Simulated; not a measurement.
# BiAs (model structure): what the settings do to the optical spectrum, part 2 of 2

How far do the settings move the optical read-outs of BiAs (model structure)? The structure is a model built here, which may or may not match a known phase.

DFT, PBE, plane-wave PAW, default files, scalar-relativistic, independent-particle optical response without local fields.

So far. Step 4 (Coarser mesh, 6×6×1): The static polarisability stays at 6.60 Å, the least direct gap stays at 1.08 eV, the onset stays at 1.08 eV and the strongest peak stays at 2.32 eV, in 39 % of the base run's time. Step 5 (Settings drawn wide): The static polarisability hardly moves (6.597 to 6.588 Å), the least direct gap stays at 1.08 eV, the onset stays at 1.08 eV and the strongest peak stays at 2.32 eV, at 2.1 times the base run's time.

### Step 7. Scissors of 1.5 eV

The gap is opened by hand; the transitions move up and the static response falls.

File input.yaml:

```yaml
crystal:
  lattice:
    - [4.0010322498, 0.0, 0.0]
    - [2.0005161249, 3.4649955697, 0.0]
    - [0.0, 0.0, 26.6718650939]
  atoms:
    - { symbol: Bi, position: [0.6666666667, 0.6666666667, 0.3550571672] }
    - { symbol: As, position: [0.0, 0.0, 0.2970240805] }
  periodic: [true, true, false]
kpoints:
  mp_grid: { grid: [8, 8, 1] }
scf:
  occupations: { method: fixed }
hamiltonian:
  xc: pbe
  pseudopotentials: { kind: paw }
output:
  optics:
    e_range: [0, 10]
    de: 0.05
    sigma: 0.1
    scissors: 1.5
    nscf_kmesh: { grid: [15, 15, 1] }
    bands: { spectra_wanted_up_to: 10 }
```

Command:

```sh
$ dft run input.yaml --threads 4 --pin off --max-ram 8192MiB --backend cpu --events-out ev --progress --plain --runs-dir out
```

Numbers of over 12 decimals in the logs are rounded to 6 here.

Output:

```text
[...]
Crystal: 2 atoms, lattice volume = 369.767 Å³
Basis set: ecut = 420 eV, 7289 PW (Γ)
Bands: 19, of which v1, the nominal top of the filled ones, is band 15 counted from 1 (14 counted from 0)
[...]
k-points: 10 of 64 (time reversal used)
[...]
SCF 1 converged in 11 iterations: F = -17252.490427 eV  dr2 = 4.42e-12
[...]
SCF converged after 11 iterations
Free energy (F): -17252.490427 eV
[...]
Fermi energy:    -4.820724 eV
[...]
(head of the table of spectra)
# eps_inf(xx yy zz) = 2.996980 2.996980 1.924517
# eps_inf_bands = all
# eps_inf_summed_bands(xx yy zz) = 2.968890 2.968890 1.896219
# eps_inf_completed(xx yy zz) = 2.996980 2.996980 1.924517
# k_sum = mesh_cells
# eps2_relative_error = 0.0007
# eps_inf_relative_error = 0.0039
# f_sum_n_eff(xx yy zz) = 11.814817 11.814817 11.796136 of n_electrons = 30.000000
# f_sum_n_eff_momentum_only(xx yy zz) = 9.572341 9.572341 9.557422
# n_bands = 39
# n_bands_set_by = photon_energy
# valid_up_to_ev = 14.393613
# evaluated_top_ev = 51.600000
# all_electron_strengths = true
# band_completion = completed
# lanczos_steps = 9
# wanted_up_to_ev = 10.000000
# change_inside_cells = 0.0008 (estimated)
```

The job ended after 18 s (4 threads of AMD EPYC 9R14 (Zen 4), shared host; peak memory 1.4 GiB).

Numbers from this step:

```
static polarisability along x                         : 4.239 Å
onset (0.5 % absorbance, or the direct gap if higher) : 2.576 eV
strongest absorbance peak                             : 3.820 eV
peak absorbance                                       : 27.20 %
least direct gap on the mesh                          : 2.576 eV
bands summed                                          : 39
spectra valid up to                                   : 14.39 eV
electrons in the f-sum                                : 11.81
```

The absorbance of the free sheet has structure finer than the step of the table below, so its rows give means over 0.5 eV, whole bins alone (the curve runs from 0 to 10 eV). Peaks (eV: height): base run 2.30: 18.7, 3.40: 18.1, 4.20: 15.0, 7.15: 5.33; scissors of 1.5 eV 3.80: 27.0, 4.90: 23.9, 5.70: 19.2, 8.65: 6.38.

The runs together. Table of absorbance of the free sheet by photon energy; means over each step:

| photon energy (eV) | base run (%) | scissors of 1.5 eV (%) |
| --- | --- | --- |
| 0.5 | 0 | 0 |
| 1.0 | 0.960 | 0 |
| 1.5 | 2.65 | 0 |
| 2.0 | 7.53 | 0 |
| 2.5 | 15.3 | 2.15 |
| 3.0 | 12.8 | 5.16 |
| 3.5 | 16.1 | 12.0 |
| 4.0 | 12.4 | 22.1 |
| 4.5 | 11.8 | 17.9 |
| 5.0 | 8.88 | 21.4 |
| 5.5 | 4.62 | 16.2 |
| 6.0 | 3.20 | 15.0 |
| 6.5 | 2.22 | 11.2 |
| 7.0 | 3.91 | 5.79 |
| 7.5 | 4.42 | 3.96 |
| 8.0 | 4.12 | 2.71 |
| 8.5 | 2.82 | 4.70 |
| 9.0 | 3.20 | 5.26 |
| 9.5 | 3.75 | 4.85 |

The static polarisability goes from 6.60 to 4.24 Å, the least direct gap goes from 1.08 to 2.58 eV, the onset goes from 1.08 to 2.58 eV and the strongest peak goes from 2.32 to 3.82 eV, at about the same cost.

### Step 8. Spin-orbit coupling

Spin-orbit coupling splits p, d and f bands, most on heavy atoms, and doubles the states to solve for.

This step: DFT, PBE, plane-wave PAW, default files, with spin-orbit coupling, independent-particle optical response without local fields.

input.yaml, as its differences from that of step 7:

```diff
@@ -15,3 +15,6 @@
   xc: pbe
-  pseudopotentials: { kind: paw }
+  pseudopotentials: { kind: paw_fr }
+magnetization:
+  noncollinear: true
+  spin_orbit: true
 output:
@@ -21,3 +24,2 @@
     sigma: 0.1
-    scissors: 1.5
     nscf_kmesh: { grid: [15, 15, 1] }
```

Output:

```text
[...]
Crystal: 2 atoms, lattice volume = 369.767 Å³
Basis set: ecut = 420 eV, 7289 PW (Γ)
Bands: 38, of which v1, the nominal top of the filled ones, is band 30 counted from 1 (29 counted from 0)
[...]
k-points: 10 of 64 (time reversal used)
[...]
SCF 1 converged in 14 iterations: F = -17294.400112 eV  dr2 = 2.18e-12
[...]
SCF converged after 14 iterations
Magnetization: |M| = 0.0000 μB,  M = (+0.0000, +0.0000, +0.0000) μB
[...]
Free energy (F): -17294.400112 eV
[...]
Fermi energy:    -4.502787 eV
[...]
(head of the table of spectra)
# eps_inf(xx yy zz) = 4.664613 4.664613 2.147818
# eps_inf_bands = all
# eps_inf_summed_bands(xx yy zz) = 4.639028 4.639028 2.122312
# eps_inf_completed(xx yy zz) = 4.664613 4.664613 2.147818
# k_sum = mesh_cells
# eps2_relative_error = 0.0005
# eps_inf_relative_error = 0.0039
# f_sum_n_eff(xx yy zz) = 12.441039 12.441039 12.464397 of n_electrons = 30.000000
# f_sum_n_eff_momentum_only(xx yy zz) = 9.853942 9.853942 9.821064
# n_bands = 97
# n_bands_set_by = photon_energy
# valid_up_to_ev = 15.314854
# evaluated_top_ev = 53.000000
# all_electron_strengths = true
# band_completion = completed
# lanczos_steps = 7
# wanted_up_to_ev = 10.000000
# change_inside_cells = 0.0004 (estimated)
```

The job ended after 2.7 min (4 threads; peak memory 2.7 GiB; 10 min of CPU time).

Numbers from this step:

```
static polarisability along x                         : 7.778 Å
onset (0.5 % absorbance, or the direct gap if higher) : 0.7217 eV
strongest absorbance peak                             : 2.904 eV
peak absorbance                                       : 14.11 %
least direct gap on the mesh                          : 0.7217 eV
bands summed                                          : 97
spectra valid up to                                   : 15.31 eV
program's estimate of the k-sum error in Im epsilon   : 0.05 %
electrons in the f-sum                                : 12.44
```

The absorbance of the free sheet has structure finer than the step of the table below, so its rows give means over 0.5 eV, whole bins alone (the curve runs from 0 to 10 eV). Peaks (eV: height): base run 2.30: 18.7, 3.40: 18.1, 4.20: 15.0, 7.15: 5.33; spin-orbit coupling 1.85: 12.2, 2.90: 14.1, 3.75: 13.7, 4.90: 8.99, 7.60: 5.39.

The runs together. Table of absorbance of the free sheet by photon energy; means over each step:

| photon energy (eV) | base run (%) | spin-orbit coupling (%) |
| --- | --- | --- |
| 0.5 | 0 | 0.238 |
| 1.0 | 0.960 | 2.05 |
| 1.5 | 2.65 | 4.63 |
| 2.0 | 7.53 | 10.1 |
| 2.5 | 15.3 | 12.2 |
| 3.0 | 12.8 | 13.6 |
| 3.5 | 16.1 | 12.0 |
| 4.0 | 12.4 | 11.6 |
| 4.5 | 11.8 | 7.93 |
| 5.0 | 8.88 | 8.40 |
| 5.5 | 4.62 | 6.78 |
| 6.0 | 3.20 | 4.83 |
| 6.5 | 2.22 | 2.92 |
| 7.0 | 3.91 | 4.01 |
| 7.5 | 4.42 | 4.91 |
| 8.0 | 4.12 | 3.61 |
| 8.5 | 2.82 | 3.05 |
| 9.0 | 3.20 | 3.38 |
| 9.5 | 3.75 | 3.60 |

The static polarisability goes from 6.60 to 7.78 Å, the least direct gap goes from 1.08 to 0.722 eV, the onset goes from 1.08 to 0.722 eV and the strongest peak goes from 2.32 to 2.90 eV, at 7.6 times the base run's time.

### Step 9. Runs side by side

Missteps, static runs and runs along another axis are left out of this table.

Times are for 4 threads of AMD EPYC 9R14 (Zen 4), shared host. The runs compared:

| no. | run | onset (0.5 % absorbance, or the direct gap if higher) (eV) | static polarisability along x (Å) | strongest absorbance peak (eV) | time | memory (GiB) |
| --- | --- | --- | --- | --- | --- | --- |
| 1 | spectrum | 1.076 | 6.597 | 2.322 | 21 s | 1.3 |
| 2 | coarser mesh, 6×6×1 | 1.076 | 6.597 | 2.322 | 8.2 s | 1.1 |
| 3 | settings drawn wide | 1.078 | 6.588 | 2.323 | 44 s | 1.8 |
| 4 | scissors of 1.5 eV | 2.576 | 4.239 | 3.820 | 18 s | 1.4 |
| 5 | spin-orbit coupling | 0.7217 | 7.778 | 2.904 | 2.7 min | 2.7 |

### Step 10. What came out

```json
{"static polarisability along x": "6.60 Å", "onset (0.5 % absorbance, or the direct gap if higher)": "1.08 eV", "strongest absorbance peak": "2.32 eV", "peak absorbance": "18.9 %"}
```

What this shows: The static polarisability, missteps apart, moves most in “scissors of 1.5 eV” (-36 %) and “spin-orbit coupling” (+18 %). It changes by under 1 % in “settings drawn wide” and “coarser mesh, 6×6×1”. Lines 0.1 eV wide carry a tail of absorption under the direct gap, past the threshold already at 1.01 eV. Across the runs of step 9 the onset (0.5 % absorbance, or the direct gap if higher) runs from 0.722 eV (spin-orbit coupling) to 2.58 eV (scissors of 1.5 eV), while the wall time spans a factor of 20. Excitons and phonon-assisted transitions are missing, and so are local fields; PBE gaps are as a rule too small, which pulls the onset down and the polarisability up, while the missing spin-orbit coupling works the other way with such heavy atoms. In the base run ε includes the program's bounded estimate of what the bands above those summed add. Spin-orbit coupling is left out of the base run although heavy atoms are present. In the base run the cell is 26.7 Å high, and the in-plane polarisability is (ε − 1) times that height over 4π; a run in another cell uses its own height.

[Logs are printed without paths, hosts, clocks, repeated set-up lines and the standing remarks that a program may print on its own settings, such as how far it seeks lower states.]

[Hosts, paths, dates, database ids (printed as entryN), source tags and the programs' standing remarks are cut or masked in the printed files.]
